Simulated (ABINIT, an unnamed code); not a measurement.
## AlPO4 (I-4): G0W0 on several meshes in ABINIT

Aim: the GW shift of AlPO4 (I-4) against the k mesh.

Calculated with ABINIT 10.8.3; LDA and many-body steps on it, plane waves.

This is a report of a sequence of runs, with most program output left out.

## 1. Starting point

It takes space group I-4 (No. 82, tetragonal). The conventional cell has a = 5.021 Å, b = 5.021 Å, c = 7.378 Å, α = 90.00°, β = 90.00°, γ = 90.00°. Al has 4 O at 1.73 Å nearest. Nearest to P lie 4 O at 1.52 Å. O has 1 P at 1.52 Å and 1 Al at 1.73 Å nearest. Farther neighbours and most contacts between anions are not listed.

As a file:

```cif
data_structure
_symmetry_space_group_name_H-M 'I-4'
_symmetry_Int_Tables_number 82
_cell_length_a 5.0207
_cell_length_b 5.0207
_cell_length_c 7.3782
_cell_angle_alpha 90.000
_cell_angle_beta 90.000
_cell_angle_gamma 90.000
_cell_volume 185.99
loop_
_atom_site_label
_atom_site_type_symbol
_atom_site_symmetry_multiplicity
_atom_site_Wyckoff_symbol
_atom_site_fract_x
_atom_site_fract_y
_atom_site_fract_z
_atom_site_occupancy
Al1 Al 2 a 0.00000 0.00000 0.00000 1
P1 P 2 c 0.00000 0.50000 0.25000 1
O1 O 8 g 0.23053 0.59440 0.36758 1
```

The cell and positions are those that the Materials Project relaxed with its own functionals (PBE, PBE+U or r2SCAN), kept fixed.

## 2. Empty states on the mesh, 4×4×4 mesh, 321 bands

This step: ABINIT 10.8.3; DFT, LDA, plane waves, norm-conserving pseudopotentials.

The sums over transitions need many empty states on a uniform mesh; this step solves for them.

Input file run.abi:

```
acell 3*1.0 Angstrom
rprim 
  -2.510356154100 2.510356154100 3.689080783300
  2.510356154100 -2.510356154100 3.689080783300
  2.510356154100 2.510356154100 -3.689080783300
ntypat 3
znucl 13 15 8
natom 6
typat 1 2 3 3 3 3
xred 
  0.000000000000 0.000000000000 0.000000000000
  0.750000000000 0.250000000000 0.500000000000
  0.961978630000 0.598111740000 0.824924340000
  0.862945710000 0.038021370000 0.636133110000
  0.773187400000 0.137054290000 0.175075660000
  0.401888260000 0.226812600000 0.363866890000
pp_dirpath "pseudos"
pseudos "Al.upf, P.upf, O.upf"
ecut 36
ngkpt 4 4 4
nshiftk 1
shiftk 0 0 0
kptopt 1
chksymbreak 0
iscf -2
irdden 1
istwfk *1
nband 321
nbdbuf 28
tolwfr 1e-09
nstep 60
prtvol 0
indata_prefix "in"
outdata_prefix "out"
tmpdata_prefix "tmp"
```

The run is started by

```sh
$ OMP_NUM_THREADS=1 mpirun -n 8 abinit run.abi > log
```

Run time: 2.6 min. Hardware: 8 MPI ranks of AMD EPYC 9R45, shared host; peak memory 1.3 GiB.

Numbers from this step:

| Quantity | Value |
| --- | --- |
| gap | 5.674 eV |
| k of the valence top | 0, 0, 0 |
| k of the conduction bottom | 0, 0, 0 |
| least direct gap | 5.674 eV |
| k points computed | 14 |
| lowest point of the top converged band, above the valence top | 114.6563 eV |

On this mesh the gap is 5.674 eV.

The density comes from a self-consistent run that is not shown.

## 3. Screening, 4×4×4 mesh, 129 bands, screening to 141.5 eV

The RPA dielectric matrix is built and inverted for each q.

This step: RPA screening on LDA, plane waves, norm-conserving pseudopotentials.

run.abi: that of step 2 with these lines changed.

```diff
@@ -24,10 +24,11 @@
 chksymbreak 0
-iscf -2
-irdden 1
 istwfk *1
-nband 321
-nbdbuf 28
-tolwfr 1e-09
-nstep 60
-prtvol 0
+occopt 1
+irdwfk 1
+optdriver 3
+nband 129
+ecuteps 5.2
+inclvkb 2
+awtr 1
+symchi 1
 indata_prefix "in"
```

Elapsed: 94 s, on 8 MPI ranks; peak memory 6 GiB.

Numbers from this step:

```yaml
eps_infinity_with_local_fields_on_this_mesh_along_the_program_s_q_direction: 2.070
the_same_without_local_fields: 2.293
plasma_frequency: 21.78 eV
plane_waves_in_the_screening_matrix: 347
```

Local fields lower ε∞ by 10 %.

## 4. 4×4×4

The self-energy is evaluated for the states that the input lists, and the levels follow from it, in one-shot runs by the linearised quasiparticle equation.

This step: G0W0 on LDA, plane waves, norm-conserving pseudopotentials.

run.abi: that of step 3 with these lines changed.

```diff
@@ -27,8 +27,15 @@
 irdwfk 1
-optdriver 3
+optdriver 4
 nband 129
+gwcalctyp 0
+ecutsigx 36
+symsigma 1
+nkptgw 1
+kptgw 
+  0.0000000000 0.0000000000 0.0000000000
+bdgw 
+  15 18
 ecuteps 5.2
-inclvkb 2
-awtr 1
-symchi 1
+irdscr 1
+ppmodel 1
 indata_prefix "in"
```

Wall time 6.6 s (8 MPI ranks); peak memory 4.2 GiB.

This step gave:

* G0W0 gap on the points computed: 8.822 eV
* starting gap on the mesh: 5.674 eV
* k of the valence top: 0, 0, 0
* k of the conduction bottom: 0, 0, 0
* Z at the valence top: 0.816
* Z at the conduction bottom: 0.881
* least direct G0W0 gap on the computed points: 8.822 eV

The gap on the mesh goes from 5.67 eV to 8.82 eV, a correction of +3.15 eV.

## 5. Empty states on the mesh, 6×6×6 mesh, 141 bands

This step: DFT, LDA, plane waves, norm-conserving pseudopotentials.

run.abi: that of step 4 with these lines changed.

```diff
@@ -19,3 +19,3 @@
 ecut 36
-ngkpt 4 4 4
+ngkpt 6 6 6
 nshiftk 1
@@ -24,18 +24,10 @@
 chksymbreak 0
+iscf -2
+irdden 1
 istwfk *1
-occopt 1
-irdwfk 1
-optdriver 4
-nband 129
-gwcalctyp 0
-ecutsigx 36
-symsigma 1
-nkptgw 1
-kptgw 
-  0.0000000000 0.0000000000 0.0000000000
-bdgw 
-  15 18
-ecuteps 5.2
-irdscr 1
-ppmodel 1
+nband 141
+nbdbuf 12
+tolwfr 1e-09
+nstep 60
+prtvol 0
 indata_prefix "in"
```

Elapsed: 89 s, on 8 MPI ranks; peak memory 1.2 GiB.

This step gave:

| Quantity | Value |
| --- | --- |
| gap | 5.674 eV |
| k of the valence top | 0, 0, 0 |
| k of the conduction bottom | 0, 0, 0 |
| least direct gap | 5.674 eV |
| k points computed | 36 |
| lowest point of the top converged band, above the valence top | 62.6757 eV |

On this mesh the gap is 5.674 eV.

## 6. Screening, 6×6×6 mesh, 129 bands, screening to 141.5 eV

This step: RPA screening on LDA, plane waves, norm-conserving pseudopotentials.

run.abi: that of step 5 with these lines changed.

```diff
@@ -24,10 +24,11 @@
 chksymbreak 0
-iscf -2
-irdden 1
 istwfk *1
-nband 141
-nbdbuf 12
-tolwfr 1e-09
-nstep 60
-prtvol 0
+occopt 1
+irdwfk 1
+optdriver 3
+nband 129
+ecuteps 5.2
+inclvkb 2
+awtr 1
+symchi 1
 indata_prefix "in"
```

Wall time 13 min (8 MPI ranks); peak memory 14 GiB; 1.7 h of CPU time.

This step gave:

| Item | Value |
| --- | --- |
| ε∞ with local fields, on this mesh, along the program's q direction | 2.071 |
| the same without local fields | 2.294 |
| plasma frequency | 21.78 eV |
| plane waves in the screening matrix | 347 |

## 7. 6×6×6

This step: G0W0 on LDA, plane waves, norm-conserving pseudopotentials.

run.abi: that of step 6 with these lines changed.

```diff
@@ -27,8 +27,15 @@
 irdwfk 1
-optdriver 3
+optdriver 4
 nband 129
+gwcalctyp 0
+ecutsigx 36
+symsigma 1
+nkptgw 1
+kptgw 
+  0.0000000000 0.0000000000 0.0000000000
+bdgw 
+  15 18
 ecuteps 5.2
-inclvkb 2
-awtr 1
-symchi 1
+irdscr 1
+ppmodel 1
 indata_prefix "in"
```

It took 13 s on 8 MPI ranks; peak memory 9.8 GiB.

This step gave:

* G0W0 gap on the points computed: 8.842 eV
* starting gap on the mesh: 5.674 eV
* k of the valence top: 0, 0, 0
* k of the conduction bottom: 0, 0, 0
* Z at the valence top: 0.816
* Z at the conduction bottom: 0.88
* least direct G0W0 gap on the computed points: 8.842 eV

Against G0W0 in ABINIT (4×4×4 mesh, 129 bands, screening to 141.5 eV, Godby-Needs plasmon pole), the gap moves by +0.020 eV.

## 8. Side by side

Times are wall times on 8 MPI ranks of AMD EPYC 9R45, shared host, good to a factor of about two. A run's time includes the screening step that it read.

```csv
run,mesh,bands,screening cutoff (eV),DFT gap (eV),gap on the mesh (eV),direct (eV),ε∞ used,time
4×4×4,4×4×4,129,141.5,5.674,8.822,8.822,2.07,1.7 min
6×6×6,6×6×6,129,141.5,5.674,8.842,8.842,2.07,13 min
```

## 9. Results

```yaml
4x4x4: 8.822 eV
6x6x6: 8.842 eV
known_limits: not at the basis limit
```

6×6×6: +0.020 eV against 4×4×4. Bands and cutoff are finite, so the gap is not at the basis limit. The miss can reach some tenths of an eV and take either sign; the mesh is an error of its own. In the G0W0 runs levels were corrected at 1 k point alone, so a gap called «on the mesh» is the least over those, and an edge elsewhere would be missed.

[Paths, hosts, dates, memory and timing lines, banners, echoed tables and standing remarks are left out of the program output.]

[Logs are printed without paths, hosts, clocks, repeated set-up lines and the standing remarks that a program may print on its own settings, such as how far it seeks lower states.]

[Runs of the session that timed out or met a known fault of the program may be left out.]

[Hosts, paths, dates, database ids (printed as entryN), source tags and the programs' standing remarks are cut or masked in the printed files.]

[G0W0 gaps are taken among the corrected bands and points alone; a level outside them can change the order at an edge.]

[Where the unnamed code stands beside ABINIT at settings called matched, ABINIT's density can come from a denser mesh and the files from another edition; pairs whose starting gaps differed by over 0.03 eV were left out, so agreement reads better than it is.]
